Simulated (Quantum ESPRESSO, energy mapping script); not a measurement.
**KTiS2: energy mapping under PBE+U (3.3 eV), QE, GBRV**

How strongly do the moments of KTiS2 couple under PBE+U (3.3 eV), QE, GBRV? The plan is to run several orders and fit a Heisenberg model.

Method: PBE with U = 3.3 eV on Ti d, ortho-atomic projectors; plane waves, U on orthogonalised atomic orbitals unless named otherwise, collinear spin, no spin–orbit coupling, in Quantum ESPRESSO 7.5.

**1. The starting structure**

Symmetry: R-3m, No. 166, trigonal system. Conventional cell: a = 3.663 Å, b = 3.663 Å, c = 21.891 Å, α = 90.00°, β = 90.00°, γ = 120.00°. Nearest to K lie 6 S at 3.10 Å. Nearest to Ti lie 6 S at 2.52 Å. Nearest to S lie 3 Ti at 2.52 Å and 3 K at 3.10 Å. Farther neighbours and most contacts between anions are not listed.

Structure file:

```cif
data_structure
_symmetry_space_group_name_H-M 'R-3m:H'
_symmetry_Int_Tables_number 166
_cell_length_a 3.6626
_cell_length_b 3.6626
_cell_length_c 21.8906
_cell_angle_alpha 90.000
_cell_angle_beta 90.000
_cell_angle_gamma 120.000
_cell_volume 254.31
loop_
_atom_site_label
_atom_site_type_symbol
_atom_site_symmetry_multiplicity
_atom_site_Wyckoff_symbol
_atom_site_fract_x
_atom_site_fract_y
_atom_site_fract_z
_atom_site_occupancy
K1 K 3 b 0.66667 0.33333 0.83333 1
Ti1 Ti 3 a 0.00000 0.00000 0.00000 1
S1 S 6 c 0.00000 0.00000 0.72947 1
```

The cell comes from a database of computed structures, and need not be the one that the compound takes in experiment.

The U corrects the self-interaction that lets semilocal functionals spread d and f electrons too far. Its value here is typed, not computed. These runs use Quantum ESPRESSO.

**2. Probe run**

One run in the crystal's own cell, under PBE with U = 2.4 eV on Ti d, ortho-atomic projectors, Quantum ESPRESSO with GBRV potentials, shows which elements keep a moment. Transition or f elements with 0.3 μB or more enter the spin model; moments induced on other atoms do not.

File pw.in:

```
&control
  calculation = 'scf'
  prefix = 'pw'
  outdir = './tmp/'
  pseudo_dir = './pseudo/'
  verbosity = 'low'
/
&system
  ibrav = 0
  nat = 4
  ntyp = 3
  ecutwfc = 45
  ecutrho = 360
  nbnd = 26
  occupations = 'smearing'
  smearing = 'fd'
  degauss = 0.00367493
  nspin = 2
  starting_magnetization(1) = 0.0833
/
&electrons
  conv_thr = 1.0e-08
  electron_maxstep = 120
  mixing_beta = 0.3
  mixing_mode = 'plain'
/
ATOMIC_SPECIES
  Ti 47.8670 Ti.upf
  K 39.0983 K.upf
  S 32.0600 S.upf
CELL_PARAMETERS angstrom
  1.83127795 1.05728882 7.29687015
  -1.83127795 1.05728882 7.29687015
  0.00000000 -2.11457763 7.29687015
ATOMIC_POSITIONS crystal
  Ti 0.00000000 0.00000000 0.00000000
  K 0.50000000 0.50000000 0.50000000
  S 0.72947400 0.72947400 0.72947400
  S 0.27052600 0.27052600 0.27052600
K_POINTS automatic
  7 7 7 0 0 0
HUBBARD {ortho-atomic}
U Ti-3d 2.4
```

Command:

```bash
OMP_NUM_THREADS=1 mpirun -n 4 pw.x -nk 4 -in pw.in > pw.out
```

The program printed:

```text
Program PWSCF v.7.5 starts
[...]
unit-cell volume          =     572.0479 (a.u.)^3
     number of atoms/cell      =            4
[...]
number of electrons       =        33.00
     number of Kohn-Sham states=           26
     kinetic-energy cutoff     =      45.0000  Ry
     charge density cutoff     =     360.0000  Ry
     scf convergence threshold =      1.0E-08
[...]
Exchange-correlation=  SLA  PW   PBX  PBC
[...]
Hubbard projectors: ortho-atomic
     Hubbard parameters of DFT+U (Dudarev formulation) in eV:
[...]
atomic species   magnetization
[...]
12 Sym. Ops., with inversion, found
[...]
number of k points=    44  Fermi-Dirac smearing, width (Ry)=  0.0037
[...]
Number of occupied Hubbard levels =    1.0000
     Atomic wfc used for Hubbard projectors are orthogonalized
[...]
iteration #  1     ecut=    45.00 Ry     beta= 0.30
[...]
Number of occupied Hubbard levels =    1.9235
[...]
total energy              =    -224.63084023 Ry
     estimated scf accuracy    <       0.49108359 Ry
     total magnetization       =     0.93 Bohr mag/cell
     absolute magnetization    =     1.02 Bohr mag/cell
     iteration #  2     ecut=    45.00 Ry     beta= 0.30
[...]
total energy              =    -224.67178812 Ry
     estimated scf accuracy    <       0.09041714 Ry
     total magnetization       =     1.00 Bohr mag/cell
     absolute magnetization    =     1.16 Bohr mag/cell
     iteration #  3     ecut=    45.00 Ry     beta= 0.30
[...]
total energy              =    -224.68945574 Ry
     estimated scf accuracy    <       0.03092781 Ry
     total magnetization       =     1.00 Bohr mag/cell
     absolute magnetization    =     1.14 Bohr mag/cell
[...]
total energy              =    -224.69393709 Ry
[...]
iteration # 14     ecut=    45.00 Ry     beta= 0.30
[...]
total energy              =    -224.69393718 Ry
     estimated scf accuracy    <       0.00000003 Ry
     total magnetization       =     1.00 Bohr mag/cell
     absolute magnetization    =     1.24 Bohr mag/cell
     iteration # 15     ecut=    45.00 Ry     beta= 0.30
[...]
Magnetic moment per site  (integrated on atomic sphere of radius R)
     atom   1 (R=0.137)  charge=  9.7189  magn=  0.8234
     atom   2 (R=0.169)  charge=  7.8968  magn=  0.0020
     atom   3 (R=0.137)  charge=  4.4823  magn= -0.0464
[...]
k =-0.2963 1.1976-0.0992 (  2913 PWs)   bands (ev):
[...]
k =-0.2963 0.8554-0.0496 (  2913 PWs)   bands (ev):
[...]
k =-0.2963 0.5132-0.0000 (  2921 PWs)   bands (ev):
[...]
k = 0.0000 0.0000 0.1487 (  2948 PWs)   bands (ev):
[...]
k = 0.0000 1.3687-0.0496 (  2909 PWs)   bands (ev):
[...]
k = 0.0000 1.0265-0.0000 (  2914 PWs)   bands (ev):
[...]
k = 0.0000 0.6843 0.0496 (  2912 PWs)   bands (ev):
[...]
k =-0.2963 1.1976 0.0496 (  2910 PWs)   bands (ev):
[...]
k =-0.2963 0.8554 0.0992 (  2905 PWs)   bands (ev):
[...]
[... cut ...]
[...]
------ SPIN DOWN ----------
[...]
k =-0.8890 1.5397-0.0000 (  2906 PWs)   bands (ev):
[...]
k = 0.0000 1.3687-0.0496 (  2909 PWs)   bands (ev):
[...]
k =-0.2963 1.5397-0.0000 (  2924 PWs)   bands (ev):
[...]
k =-0.2963 1.1976 0.0496 (  2910 PWs)   bands (ev):
[...]
k =-0.5926-0.3422 0.3470 (  2909 PWs)   bands (ev):
[...]
k = 0.8890 0.5132-0.1487 (  2918 PWs)   bands (ev):
[...]
k = 0.0000-0.3422 0.3470 (  2922 PWs)   bands (ev):
[...]
k = 0.0000 1.3687 0.0992 (  2904 PWs)   bands (ev):
[...]
k =-0.2963-0.1711 0.3966 (  2927 PWs)   bands (ev):
[...]
k =-0.2963 1.8819 0.0992 (  2926 PWs)   bands (ev):
[...]
k =-0.2963 1.5397 0.1487 (  2918 PWs)   bands (ev):
[...]
k = 1.4816 0.8554-0.1983 (  2925 PWs)   bands (ev):
[...]
k = 0.0000-0.0000 0.4462 (  2937 PWs)   bands (ev):
[...]
14.3493  14.3493
          k = 0.0000 2.0530 0.1487 (  2928 PWs)   bands (ev):
[...]
-4.8843  -4.3551   3.7874   4.4827   5.2061   6.0670   6.0906   6.6635
     9.6846  10.0873  10.5503  10.6743  11.1737  11.6819  13.7800  13.8222
    14.2487  14.7162
     the Fermi energy is     8.4492 ev
!    total energy              =    -224.69393721 Ry
     estimated scf accuracy    <          7.5E-09 Ry
     smearing contrib. (-TS)   =      -0.00085753 Ry
     internal energy E=F+TS    =    -224.69307968 Ry
     The total energy is F=E-TS. E is the sum of the following terms:
     one-electron contribution =     -89.35061876 Ry
     hartree contribution      =      55.71362945 Ry
     xc contribution           =     -44.14028848 Ry
     ewald contribution        =    -147.05446717 Ry
     Hubbard energy            =       0.13866528 Ry
     total magnetization       =     1.00 Bohr mag/cell
     absolute magnetization    =     1.24 Bohr mag/cell
     convergence has been achieved in  15 iterations
=------------------------------------------------------------------------------=
   JOB DONE.
=------------------------------------------------------------------------------=
```

Wall time 98 s (4 MPI ranks of Arm Neoverse V2, shared host); peak memory 1.3 GiB.

Spin moment in the sphere by atom:

```
atom  spin moment in the sphere (μB)
  K1                           0.002
 Ti2                           0.823
  S3                          -0.046
  S4                          -0.046
```

The run ends ferromagnetic; Ti carries the moments.

**3. Order 1: parallel, cell A of 8 atoms**

Each cell gets its own parallel run on the same mesh, so that most of the mesh error cancels in the differences.

The potential files are GBRV's for PBE; pw.x takes the functional from them. The tables below number the atoms in the order of the source structure, while pw.in lists the atoms with a U first.

File pw.in:

```
&control
  calculation = 'scf'
  prefix = 'pw'
  outdir = './tmp/'
  pseudo_dir = './pseudo/'
  verbosity = 'low'
/
&system
  ibrav = 0
  nat = 8
  ntyp = 3
  ecutwfc = 45
  ecutrho = 360
  nbnd = 47
  occupations = 'smearing'
  smearing = 'fd'
  degauss = 0.00367493
  nspin = 2
  starting_magnetization(1) = 0.0833
/
&electrons
  conv_thr = 2.0e-08
  electron_maxstep = 120
  mixing_beta = 0.3
  mixing_mode = 'plain'
/
ATOMIC_SPECIES
  Ti 47.8670 Ti.upf
  K 39.0983 K.upf
  S 32.0600 S.upf
CELL_PARAMETERS angstrom
  -3.66255590 0.00000000 0.00000000
  0.00000000 6.34373291 0.00000000
  1.83127795 -1.05728882 -7.29687015
ATOMIC_POSITIONS crystal
  Ti 0.00000000 0.00000000 0.00000000
  Ti 0.50000000 0.50000000 0.00000000
  K 0.25000000 0.75000000 0.50000000
  K 0.75000000 0.25000000 0.50000000
  S 0.90578900 0.63526300 0.81157800
  S 0.40578900 0.13526300 0.81157800
  S 0.59421100 0.86473700 0.18842200
  S 0.09421100 0.36473700 0.18842200
K_POINTS automatic
  8 5 8 0 0 0
HUBBARD {ortho-atomic}
U Ti-3d 3.3
```

The program printed:

```text
[banner, memory and clock lines left out]
Program PWSCF v.7.5 starts
[...]
unit-cell volume          =    1144.0957 (a.u.)^3
     number of atoms/cell      =            8
[...]
number of electrons       =        66.00
     number of Kohn-Sham states=           47
     kinetic-energy cutoff     =      45.0000  Ry
     charge density cutoff     =     360.0000  Ry
     scf convergence threshold =      2.0E-08
[...]
Exchange-correlation=  SLA  PW   PBX  PBC
[...]
Hubbard projectors: ortho-atomic
     Hubbard parameters of DFT+U (Dudarev formulation) in eV:
[...]
atomic species   magnetization
[...]
4 Sym. Ops., with inversion, found
[...]
number of k points=    93  Fermi-Dirac smearing, width (Ry)=  0.0037
[...]
Number of occupied Hubbard levels =    2.0000
     Atomic wfc used for Hubbard projectors are orthogonalized
[...]
iteration #  1     ecut=    45.00 Ry     beta= 0.30
[...]
Number of occupied Hubbard levels =    3.7022
[...]
total energy              =    -449.13709316 Ry
     estimated scf accuracy    <       1.01464132 Ry
     total magnetization       =     1.97 Bohr mag/cell
     absolute magnetization    =     2.15 Bohr mag/cell
     iteration #  2     ecut=    45.00 Ry     beta= 0.30
[...]
total energy              =    -449.21683926 Ry
     estimated scf accuracy    <       0.21077938 Ry
     total magnetization       =     2.00 Bohr mag/cell
     absolute magnetization    =     2.40 Bohr mag/cell
     iteration #  3     ecut=    45.00 Ry     beta= 0.30
[...]
total energy              =    -449.27612751 Ry
     estimated scf accuracy    <       0.06070794 Ry
     total magnetization       =     2.00 Bohr mag/cell
     absolute magnetization    =     2.35 Bohr mag/cell
     iteration #  4     ecut=    45.00 Ry     beta= 0.30
[...]
total energy              =    -449.28138824 Ry
     estimated scf accuracy    <       0.01737692 Ry
     total magnetization       =     2.00 Bohr mag/cell
     absolute magnetization    =     2.44 Bohr mag/cell
     iteration #  5     ecut=    45.00 Ry     beta= 0.30
[...]
total energy              =    -449.28545273 Ry
     estimated scf accuracy    <       0.03742540 Ry
     total magnetization       =     2.00 Bohr mag/cell
     absolute magnetization    =     2.47 Bohr mag/cell
     iteration #  6     ecut=    45.00 Ry     beta= 0.30
[...]
total energy              =    -449.28658587 Ry
     estimated scf accuracy    <       0.00740019 Ry
     total magnetization       =     2.00 Bohr mag/cell
     absolute magnetization    =     2.48 Bohr mag/cell
     iteration #  7     ecut=    45.00 Ry     beta= 0.30
[...]
total energy              =    -449.28664499 Ry
     estimated scf accuracy    <       0.00657789 Ry
     total magnetization       =     2.00 Bohr mag/cell
     absolute magnetization    =     2.48 Bohr mag/cell
     iteration #  8     ecut=    45.00 Ry     beta= 0.30
[...]
total energy              =    -449.28643414 Ry
     estimated scf accuracy    <       0.00678079 Ry
     total magnetization       =     2.00 Bohr mag/cell
     absolute magnetization    =     2.48 Bohr mag/cell
     iteration #  9     ecut=    45.00 Ry     beta= 0.30
[...]
total energy              =    -449.28142457 Ry
     estimated scf accuracy    <       0.00629756 Ry
     total magnetization       =     2.00 Bohr mag/cell
     absolute magnetization    =     2.48 Bohr mag/cell
     iteration # 10     ecut=    45.00 Ry     beta= 0.30
[...]
total energy              =    -449.28489614 Ry
     estimated scf accuracy    <       0.00430021 Ry
     total magnetization       =     2.00 Bohr mag/cell
     absolute magnetization    =     2.54 Bohr mag/cell
[...]
total energy              =    -449.28518541 Ry
[...]
iteration # 77     ecut=    45.00 Ry     beta= 0.30
[...]
total energy              =    -449.28518541 Ry
     estimated scf accuracy    <       0.00000002 Ry
     total magnetization       =     2.00 Bohr mag/cell
     absolute magnetization    =     2.59 Bohr mag/cell
     iteration # 78     ecut=    45.00 Ry     beta= 0.30
[...]
total energy              =    -449.28518539 Ry
     estimated scf accuracy    <       0.00000002 Ry
     total magnetization       =     2.00 Bohr mag/cell
     absolute magnetization    =     2.59 Bohr mag/cell
     iteration # 79     ecut=    45.00 Ry     beta= 0.30
[...]
total energy              =    -449.28518540 Ry
     estimated scf accuracy    <       0.00000002 Ry
     total magnetization       =     2.00 Bohr mag/cell
     absolute magnetization    =     2.59 Bohr mag/cell
     iteration # 80     ecut=    45.00 Ry     beta= 0.30
[...]
total energy              =    -449.28518539 Ry
     estimated scf accuracy    <       0.00000002 Ry
     total magnetization       =     2.00 Bohr mag/cell
     absolute magnetization    =     2.59 Bohr mag/cell
     iteration # 81     ecut=    45.00 Ry     beta= 0.30
[...]
Magnetic moment per site  (integrated on atomic sphere of radius R)
     atom   1 (R=0.284)  charge=  9.7051  magn=  0.8521
     atom   2 (R=0.284)  charge=  9.7048  magn=  0.8519
     atom   3 (R=0.350)  charge=  7.8968  magn=  0.0009
     atom   4 (R=0.350)  charge=  7.8968  magn=  0.0009
     atom   5 (R=0.284)  charge=  4.4875  magn= -0.0583
     atom   6 (R=0.284)  charge=  4.4875  magn= -0.0583
     atom   7 (R=0.284)  charge=  4.4875  magn= -0.0583
     atom   8 (R=0.284)  charge=  4.4875  magn= -0.0583
     End of self-consistent calculation
     =================== HUBBARD OCCUPATIONS ===================
     ------------------------ ATOM    1 ------------------------
     Tr[ns(  1)] (up, down, total) =   1.66996  0.57317  2.24314
     Atomic magnetic moment for atom   1 =   1.09679
     SPIN  1
     eigenvalues:
       0.215  0.218  0.400  0.415  0.422
     eigenvectors (columns):
      -0.000  0.009 -0.994 -0.000  0.108
      -0.336  0.000 -0.000  0.942 -0.000
      -0.000 -0.358 -0.104 -0.000 -0.928
       0.000  0.934 -0.030 -0.000 -0.357
       0.942 -0.000 -0.000  0.336 -0.000
     occupation matrix ns (before diag.):
       0.401 -0.000 -0.002 -0.002  0.000
      -0.000  0.392 -0.000  0.000  0.063
      -0.002 -0.000  0.396  0.068  0.000
      -0.002  0.000  0.068  0.244 -0.000
[...]
SPIN  2
     eigenvalues:
[...]
eigenvectors (columns):
[...]
occupation matrix ns (before diag.):
[...]
------------------------ ATOM    2 ------------------------
     Tr[ns(  2)] (up, down, total) =   1.66986  0.57331  2.24318
     Atomic magnetic moment for atom   2 =   1.09655
     SPIN  1
     eigenvalues:
[...]
eigenvectors (columns):
[...]
occupation matrix ns (before diag.):
[...]
SPIN  2
     eigenvalues:
[...]
eigenvectors (columns):
[...]
occupation matrix ns (before diag.):
       0.044 -0.000  0.000  0.000  0.000
      -0.000  0.150 -0.000  0.000 -0.080
       0.000 -0.000  0.150 -0.080  0.000
       0.000  0.000 -0.080  0.115 -0.000
       0.000 -0.080  0.000 -0.000  0.115
     Number of occupied Hubbard levels =    4.4863
     Number of k-points >= 100: set verbosity='high' to print the bands.
     the Fermi energy is     8.4045 ev
!    total energy              =    -449.28518541 Ry
     estimated scf accuracy    <       0.00000002 Ry
     smearing contrib. (-TS)   =      -0.00165103 Ry
     internal energy E=F+TS    =    -449.28353437 Ry
     The total energy is F=E-TS. E is the sum of the following terms:
     one-electron contribution =    -178.54328699 Ry
     hartree contribution      =     111.27204870 Ry
     xc contribution           =     -88.27692965 Ry
     ewald contribution        =    -294.10893421 Ry
     Hubbard energy            =       0.37356778 Ry
     total magnetization       =     2.00 Bohr mag/cell
     absolute magnetization    =     2.59 Bohr mag/cell
     convergence has been achieved in  81 iterations
```

The job ended after 28 min (4 MPI ranks; peak memory 1.9 GiB; 1.9 h of CPU time).

Spin moment in the sphere by atom:

| atom | spin moment in the sphere (μB) |
| --- | --- |
| K1 | 0.001 |
| K2 | 0.001 |
| Ti3 | 0.852 |
| Ti4 | 0.852 |
| S5 | -0.058 |
| S6 | -0.058 |
| S7 | -0.058 |
| S8 | -0.058 |

The run ends ferromagnetic.

(Part 1 of 2 ends here.)

[Logs and program files are shortened in this print: banners, set-up blocks, solver, clock and traceback lines can be left out without a mark of their own.]

[Logs are printed without paths, hosts, clocks, repeated set-up lines and the standing remarks that a program may print on its own settings, such as how far it seeks lower states.]

[Hosts, paths, dates, database ids (printed as entryN), source tags and the programs' standing remarks are cut or masked in the printed files.]

[Where a cell is said to come from a database of computed structures, the database is the Materials Project.]
